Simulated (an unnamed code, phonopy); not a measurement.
# CaS (Oldhamite, Fm-3m): thermal expansion from first principles, part 2 of 2

Aim: the lattice, expansion, heat capacity and bulk modulus of CaS (Oldhamite) as it warms.

What experiment has found for this phase:
- heat capacity C_P per formula unit 47.4 J/mol/K near room temperature (given in “High-Throughput Prediction of Finite-Temperature Properties using the Quasi-Harmonic Approximation”, 2016, arXiv:1603.06924)

unnamed code; DFT RPBE, scalar-relativistic, plane waves, PAW.

So far. Step 2 (A first coarse run): The start is under 3.0 GPa at this level and looks like an insulator or semiconductor on this mesh. Step 4 (Tight relaxation): The residual pressure is -0.0036 GPa, small enough for phonons.

The database entry behind the starting cell differs from later determinations by our own check (0.1 to 0.3 % short, probably kX units), so it need not match the best structure at ambient conditions.

## 5. A faulty attempt

This input was changed on purpose, to see how the program answers.

input.yaml reads:

```yaml
crystal:
  lattice:
    - [0.0, 2.893559135, 2.893559135]
    - [2.893559135, 0.0, 2.893559135]
    - [2.893559135, 2.893559135, 0.0]
  atoms:
    - { symbol: Ca, position: [0.0, 0.0, 0.0] }
    - { symbol: S, position: [0.5, 0.5, 0.5] }
kpoints:
  mp_grid: { grid: [8, 8, 8] }
hamiltonian:
  xc: rpbe
scf:
  occupations: { method: fixed }
  max_iter: 80
output:
  eigenvalues: true
phonons:
  supercell: [2, 2, 2]
  qmesh: [4, 4, 4]
  thermal_expansion: {}
```

Run with:

```sh
dft run input.yaml --threads 4 --pin off --max-ram 8192MiB --backend cpu --events-out ev --progress --plain --runs-dir out
```

Numbers of over 12 decimals in the logs are rounded to 6 here.

The log of the run:

```text
Error: invalid value for `phonons.qmesh`: set beside supercell — each asks for the run's force constants: supercell solves them in one diagonal repeat, and qmesh at the wavevectors of a mesh, each in its own smallest supercell; remove one of the two (the mesh that the density of states and the thermodynamic sums are integrated on is interpolated_qmesh)
```

Wall time 0.03 s (4 threads of Arm Neoverse V2, shared host); peak memory 0.029 GiB.

The program refused the input before any cycle.

The program's message: “Error: invalid value for `phonons.qmesh`: set beside supercell — each asks for the run's force constants: supercell solves them in one diagonal repeat, and qmesh at the wavevectors of a mesh, each in …”

The fault put into the input: a supercell and a q mesh together.

## 6. Phonons on strained cells

Thermal expansion follows from how the free energy of the vibrations (and of the electrons in a metal) changes with strain, so the program makes strained cells, their phonons and a fit in one run.

Changes to input.yaml since step 5:

```diff
@@ -14,3 +14,2 @@
   occupations: { method: fixed }
-  max_iter: 80
 output:
@@ -18,4 +17,5 @@
 phonons:
-  supercell: [2, 2, 2]
+  method: dfpt
   qmesh: [4, 4, 4]
+  temperatures: { t_max: 800.0, t_step: 50 }
   thermal_expansion: {}
```

The log of the run:

```text
[...]
Crystal: 2 atoms, lattice volume = 48.454 Å³
Basis set: ecut = 487.2 eV, 1243 PW (Γ), exchange–correlation on 60×60×60 points (8 copies of the dense FFT grid, shifted against one another)
Bands: 12, of which v1, the nominal top of the filled ones, is band 8 counted from 1 (7 counted from 0)
Symmetry: 48 space group operations
[...]
k-points: 29 of 512
[...]
SCF iter   1: F=—  HF=-2730.997364 eV  |F-HF|=—  |Δ(HF+E_count)|=         —  Δρ=2.38e-3  dr2=2.91e-3  ethr=1.77e-3  ⟨swp⟩=4.4  Hψ=1963  notcnv=0  defer=19
[...]
SCF iter   8: F=-2730.997261 eV  HF=-2730.997261 eV  |F-HF|=1.73e-11  |Δ(HF+E_count)|=  3.37e-11  Δρ=1.51e-7  dr2=1.83e-11  ethr=1.00e-12  ⟨swp⟩=7.4  Hψ=2136  notcnv=0
SCF 1 converged in 8 iterations: F = -2730.997261 eV  dr2 = 1.83e-11
[...]
relax step   1: F+E_penalty+E_count = -2730.99726088 eV  Δ(F+E_penalty+E_count) = +0.000e0 eV  max|allowed force component| = 4.898e-30 eV/Å  Δτ_max = 0.0000 Å  (8 SCF iters, accepted)
SCF converged after 8 iterations
Free energy (F): -2730.997261 eV
[...]
Internal energy: -2730.997261 eV  (E = F + TS)
E sigma→0 (E₀):  -2730.997261 eV
Fermi energy:    5.591263 eV
[...]
--- Stress (GPa, compression-positive) ---
       -0.003217       0.000000       0.000000
        0.000000      -0.003217      -0.000000
        0.000000       0.000000      -0.003217
  P = ⅓ Tr σ = -0.0032 GPa (-0.032 kbar)
--- Band table (eV; the first three rows and the last of 29) ---
  k-point 0: bands = [... 4 lower, -5.5572, 5.5913, 5.5913, 5.5913, 9.6494, 9.8565, 9.8565, 9.8565]
  k-point 1: bands = [... 4 lower, -5.4637, 4.9823, 5.3929, 5.3929, 9.8193, 10.0666, 10.0666, 10.4113]
  k-point 2: bands = [... 4 lower, -5.2272, 3.9003, 4.9950, 4.9950, 9.9493, 10.6007, 10.6007, 11.6623]
  k-point 28: bands = [... 4 lower, -4.8996, 3.9304, 3.9304, 4.1663, 10.4558, 10.4558, 11.5206, 11.8571]
── thermal expansion: 3 new cells, 3 in all ──
thermal expansion: relaxation of cell 2
thermal expansion: relaxation of cell 3
── thermal expansion: 2 new cells, 5 in all ──
thermal expansion: relaxation of cell 4
thermal expansion: lower-state search of cell 4
thermal expansion: phonons of cell 4
thermal expansion: relaxation of cell 5
thermal expansion: phonons of cell 5
── thermal expansion: 6 new cells, 11 in all ──
thermal expansion: relaxation of cell 6
thermal expansion: relaxation of cell 7
thermal expansion: relaxation of cell 8
thermal expansion: relaxation of cell 9
thermal expansion: relaxation of cell 10
thermal expansion: relaxation of cell 11
thermal expansion: phonons of cell 6
thermal expansion: phonons of cell 7
thermal expansion: phonons of cell 8
--- Relaxed structure (1 steps of the walk, 1 accepted, 0 SCFs on fresh bases) ---
  F+E_penalty+E_count = -2730.99726088 eV   max|allowed force component| = 4.898e-30 eV/Å
  atoms:
    - { symbol: Ca, position: [0.0, 0.0, 0.0] }
    - { symbol: S, position: [0.5, 0.5, 0.5] }
--- Thermal expansion: 11 cells in 3 rounds, 0 GPa ---
  no lower state was reached at cell 4
  without vibrations: a 4.09203, b 4.09203, c 4.09203 Å, V 48.4507 Å³, B 51.59 GPa
  at 0 K: a 4.10158, b 4.10158, c 4.10158 Å, V 48.7908 Å³, B 50.58 GPa
  zero-point expansion: a +0.233, b +0.233, c +0.233, V +0.702 %
      T/K        a/Å        b/Å        c/Å       V/Å³ | expansion of a, b, c, V (1e-6/K)   | that of V in the mean from 25 °C | C_P, C_V (J/mol K of the cell) | B_T, B_S (GPa)
     0.00    4.10158    4.10158    4.10158    48.7908 |    0.00    0.00    0.00    0.00 |   34.26 |     0.000     0.000 |    50.58    50.58
   100.00    4.10317    4.10317    4.10317    48.8477 |   10.31   10.31   10.31   30.93 |   45.73 |    29.537    29.396 |    50.08    50.32
   200.00    4.10880    4.10880    4.10880    49.0489 |   15.88   15.88   15.88   47.64 |   50.73 |    43.840    43.186 |    48.80    49.54
   298.15    4.11564    4.11564    4.11564    49.2943 |   17.81   17.81   17.81   53.42 |       - |    47.933    46.735 |    47.42    48.63
   350.00    4.11952    4.11952    4.11952    49.4337 |   18.49   18.49   18.49   55.46 |   54.55 |    49.084    47.588 |    46.66    48.12
   450.00    4.12737    4.12737    4.12737    49.7171 |   19.60   19.60   19.60   58.80 |   56.49 |    50.603    48.501 |    45.13    47.09
   550.00    4.13569    4.13569    4.13569    50.0182 |   20.65   20.65   20.65   61.96 |   58.31 |    51.739    48.969 |    43.54    46.00
   650.00    4.14447    4.14447    4.14447    50.3374 |   21.76   21.76   21.76   65.28 |   60.14 |    52.756    49.240 |    41.87    44.86
   750.00    4.15374    4.15374    4.15374    50.6761 |   22.98   22.98   22.98   68.93 |   62.04 |    53.773    49.409 |    40.12    43.67
   800.00    4.15858    4.15858    4.15858    50.8536 |   23.65   23.65   23.65   70.94 |   63.03 |    54.306    49.471 |    39.22    43.05
  the static fit leaves 0.000 meV an atom of the energies and, of the stresses, 0.000 GPa of each cell's largest along a strain (root mean squares over the cells), whose Pulay part it has at -0.004 GPa
  vibrations' free energy: its fit leaves 0.0003 meV an atom at the most
  the electrons' free energy at temperature is not in it: every band gap is over 0.83 eV
  free energies summed between the sampled wave vectors
  estimated error of the fitted expansion in any direction: up to 0.112e-6/K, at 700 K (an estimate, not a bound: it was exceeded on models of known expansion)
  by sums over the sampled wave vectors an expansion of the volume parts by up to 0.25e-6/K
  by a static energy of one degree less an expansion of the volume parts by up to 0.09e-6/K
  the FFT grids of the static calculations differ: 30 × 30 × 30, 32 × 32 × 32
  band gaps on the cells' k-points are 2.526 to 2.724 eV
```

The job ended after 8.5 min (4 threads; peak memory 1.1 GiB).

This step gave:

```
pressure                                         : -0.003217 GPa
volume expansion coefficient at 298 K            : 53.42 1e-6/K
C_P at 298 K                                     : 23.97 J/mol-atom/K
entropy at 298 K                                 : 30.65 J/mol-atom/K
isothermal bulk modulus at 298 K                 : 47.42 GPa
Grüneisen parameter at 298 K                     : 1.609
volume at 298 K                                  : 24.65 Å³/atom
principal linear expansion coefficients at 298 K : 17.81, 17.81, 17.81 1e-6/K
```

Strained cells of the study; zero-point energy where phonons were solved; the pressures are stresses at a fixed cutoff and can carry an offset from the finite basis. Expansion cells, by row:

```tsv
cell	|a| (Å)	|b| (Å)	|c| (Å)	V (Å³/atom)	E - E_lowest (meV/atom)	pressure, compression positive (GPa)	gap (eV)	zero-point energy (meV/atom)
1	4.092	4.092	4.092	24.23	0	-0.007	2.586	-
2	4.125	4.125	4.125	24.81	2.203	-1.181	2.63	-
3	4.06	4.06	4.06	23.65	2.254	1.287	2.539	-
4	4.092	4.092	4.092	24.23	0	-0.014	2.587	34.03
5	4.113	4.113	4.113	24.6	0.887	-0.762	2.614	33.22
6	4.135	4.135	4.135	24.99	3.692	-1.51	2.642	32.36
7	4.156	4.156	4.156	25.38	8.185	-2.187	2.667	31.53
8	4.178	4.178	4.178	25.78	14.37	-2.822	2.691	30.7
9	4.052	4.052	4.052	23.52	3.518	1.626	2.526	-
10	4.072	4.072	4.072	23.87	0.859	0.781	2.557	-
11	4.211	4.211	4.211	26.4	27.12	-3.721	2.724	-
```

Quasi-harmonic; a, b, c are the run's own cell vectors. Expansion, by row:

```tsv
T (K)	a (Å)	b (Å)	c (Å)	alpha (deg)	beta (deg)	gamma (deg)	cell volume (Å³/cell)	alpha_a (1e-6/K)	alpha_b (1e-6/K)	alpha_c (1e-6/K)	alpha_V (1e-6/K)	C_P (J/mol-atom/K)	C_V (J/mol-atom/K)	S (J/mol-atom/K)	B_T (GPa)	B_S (GPa)	Grueneisen	extrapolation	fit error (1e-6/K)
0	4.102	4.102	4.102	60	60	60	48.79	0	0	0	0	0	0	0	50.58	50.58	-	0	0
50	4.102	4.102	4.102	60	60	60	48.8	3.13	3.13	3.13	9.4	4.956	4.953	1.704	50.51	50.55	1.409	0	0.01
100	4.103	4.103	4.103	60	60	60	48.85	10.31	10.31	10.31	30.93	14.77	14.7	8.437	50.08	50.32	1.55	0	0.02
150	4.106	4.106	4.106	60	60	60	48.94	14	14	14	41.99	19.6	19.41	15.46	49.47	49.96	1.577	0	0.03
200	4.109	4.109	4.109	60	60	60	49.05	15.88	15.88	15.88	47.64	21.92	21.59	21.46	48.8	49.54	1.59	0	0.02
250	4.112	4.112	4.112	60	60	60	49.17	17.02	17.02	17.02	51.06	23.2	22.73	26.5	48.11	49.09	1.6	0	0.01
298.1	4.116	4.116	4.116	60	60	60	49.29	17.81	17.81	17.81	53.42	23.97	23.37	30.65	47.42	48.63	1.609	0	0.03
300	4.116	4.116	4.116	60	60	60	49.3	17.83	17.83	17.83	53.5	23.99	23.39	30.8	47.39	48.61	1.609	0	0.03
350	4.12	4.12	4.12	60	60	60	49.43	18.49	18.49	18.49	55.46	24.54	23.79	34.55	46.66	48.12	1.619	0	0.05
400	4.123	4.123	4.123	60	60	60	49.57	19.06	19.06	19.06	57.19	24.96	24.06	37.85	45.9	47.61	1.628	0	0.06
450	4.127	4.127	4.127	60	60	60	49.72	19.6	19.6	19.6	58.8	25.3	24.25	40.81	45.13	47.09	1.638	0	0.06
500	4.131	4.131	4.131	60	60	60	49.87	20.13	20.13	20.13	60.38	25.6	24.39	43.49	44.35	46.55	1.649	0	0.05
550	4.136	4.136	4.136	60	60	60	50.02	20.65	20.65	20.65	61.96	25.87	24.48	45.94	43.54	46	1.66	0	0.02
600	4.14	4.14	4.14	60	60	60	50.18	21.2	21.2	21.2	63.59	26.13	24.56	48.21	42.72	45.44	1.671	0	0.05
650	4.144	4.144	4.144	60	60	60	50.34	21.76	21.76	21.76	65.28	26.38	24.62	50.31	41.87	44.86	1.683	0	0.09
700	4.149	4.149	4.149	60	60	60	50.5	22.35	22.35	22.35	67.05	26.63	24.67	52.27	41.01	44.27	1.695	0	0.11
750	4.154	4.154	4.154	60	60	60	50.68	22.98	22.98	22.98	68.93	26.89	24.7	54.12	40.12	43.67	1.708	0	0.11
800	4.159	4.159	4.159	60	60	60	50.85	23.65	23.65	23.65	70.94	27.15	24.74	55.86	39.22	43.05	1.722	0	0.08
```

The expansion coefficient by temperature; values in 1e-6/K:

```tsv
temperature (K)	volume	principal 1
0	0	0
50	9.4	3.13
100	30.9	10.3
150	42.0	14
200	47.6	15.9
250	51.1	17.0
298	53.4	17.8
300	53.5	17.8
350	55.5	18.5
400	57.2	19.1
450	58.8	19.6
500	60.4	20.1
550	62.0	20.6
600	63.6	21.2
650	65.3	21.8
700	67.0	22.4
750	68.9	23.0
800	70.9	23.6
```

At 298 K the volume expansion is 53.4 × 10⁻⁶/K and B_T is 47.4 GPa. The program raised the cutoff to 487.2 eV by itself: with no cutoff typed, the study takes about 1.16 times the default for its relaxations and scales it with the volume for the phonons.

## 7. Quasi-harmonic fit by phonopy

This step: DFT RPBE, scalar-relativistic, plane waves, PAW (phonopy 4.10.0).

This step gave:

| Item | Value |
| --- | --- |
| volume expansion coefficient at 300 K | 53.42 1e-6/K |
| isothermal bulk modulus at 300 K | 47.39 GPa |
| C_P at 300 K | 24.06 J/mol-atom/K |
| Grüneisen parameter at 300 K | 1.607 |

Table of energy (each curve on its own zero) by volume; values in meV/atom:

```tsv
volume (Å³/atom)	static	F at 0 K	F at 300 K	F at 800 K
24.230	0	1.66	4.15	10.5
24.595	0.89	1.74	3.08	6.45
24.991	3.69	3.68	3.74	3.83
25.380	8.18	7.35	6.09	2.89
25.775	14.4	12.7	10.1	3.45
```

Phonopy-qha, vinet fit of F(V) at each temperature. Qha vinet, by row:

```tsv
T (K)	fitted volume (Å³/atom)	alpha_V (1e-6/K)	B_T (GPa)	C_P (J/mol-atom/K)	Grueneisen
100	24.42	29.08	50.07	14.29	1.457
150	24.47	41.12	49.47	19.57	1.545
200	24.52	47.28	48.8	22	1.578
250	24.59	50.9	48.11	23.28	1.595
300	24.65	53.42	47.39	24.06	1.607
350	24.72	55.41	46.66	24.6	1.618
400	24.79	57.16	45.91	25.01	1.628
450	24.86	58.79	45.14	25.34	1.638
500	24.93	60.37	44.35	25.63	1.649
550	25.01	61.97	43.54	25.9	1.66
600	25.09	63.6	42.72	26.15	1.671
650	25.17	65.29	41.88	26.4	1.683
700	25.25	67.07	41.01	26.65	1.696
750	25.34	68.95	40.13	26.9	1.709
```

Volume expansion coefficient against temperature; values in 1e-6/K:

```tsv
temperature (K)	phonopy-qha, Vinet	unnamed code's own study
100	29.1	30.9
150	41.1	42.0
200	47.3	47.6
250	50.9	51.1
300	53.4	53.5
350	55.4	55.5
400	57.2	57.2
450	58.8	58.8
500	60.4	60.4
550	62.0	62.0
600	63.6	63.6
650	65.3	65.3
700	67.1	67.0
750	69.0	68.9
```

The fit gives a volume expansion of 53.4 × 10⁻⁶/K at 300 K, against 53.4 at 298 K from the study itself, whose static fit uses more cells.

## 8. Results

* settings of these figures: RPBE, 487.2 eV, k 8×8×8, q 4×4×4
* volume expansion coefficient at 298 K: 53.42 1e-6/K
* C_P at 298 K: 23.97 J/mol-atom/K
* entropy at 298 K: 30.65 J/mol-atom/K
* isothermal bulk modulus at 298 K: 47.42 GPa
* Grüneisen parameter at 298 K: 1.609
* volume at 298 K: 24.65 Å³/atom
* principal linear expansion coefficients at 298 K: 17.81, 17.81, 17.81 1e-6/K

In words: Near room temperature CaS (Oldhamite) expands by 53.4 × 10⁻⁶/K in volume by RPBE, with C_P = 24.0 J/(mol K) per mole of atoms and B_T = 47.4 GPa. C_P at room temperature is 96 % of the classical 3R an atom; C_V is 94 %, and the rest is expansion work. A measured heat capacity per formula unit near room temperature is 47.4 J/mol/K (arXiv:1603.06924); the calculated 47.9 J/mol/K differs by +1 %. The PAW files were made for PBE and are used here under another functional, for which the program regenerates the frozen cores.

[Logs are printed without paths, hosts, clocks, repeated set-up lines and the standing remarks that a program may print on its own settings, such as how far it seeks lower states.]

[Hosts, paths, dates, database ids (printed as entryN), source tags and the programs' standing remarks are cut or masked in the printed files.]

[A step with changed settings may run another functional than the one named; its input shows which.]
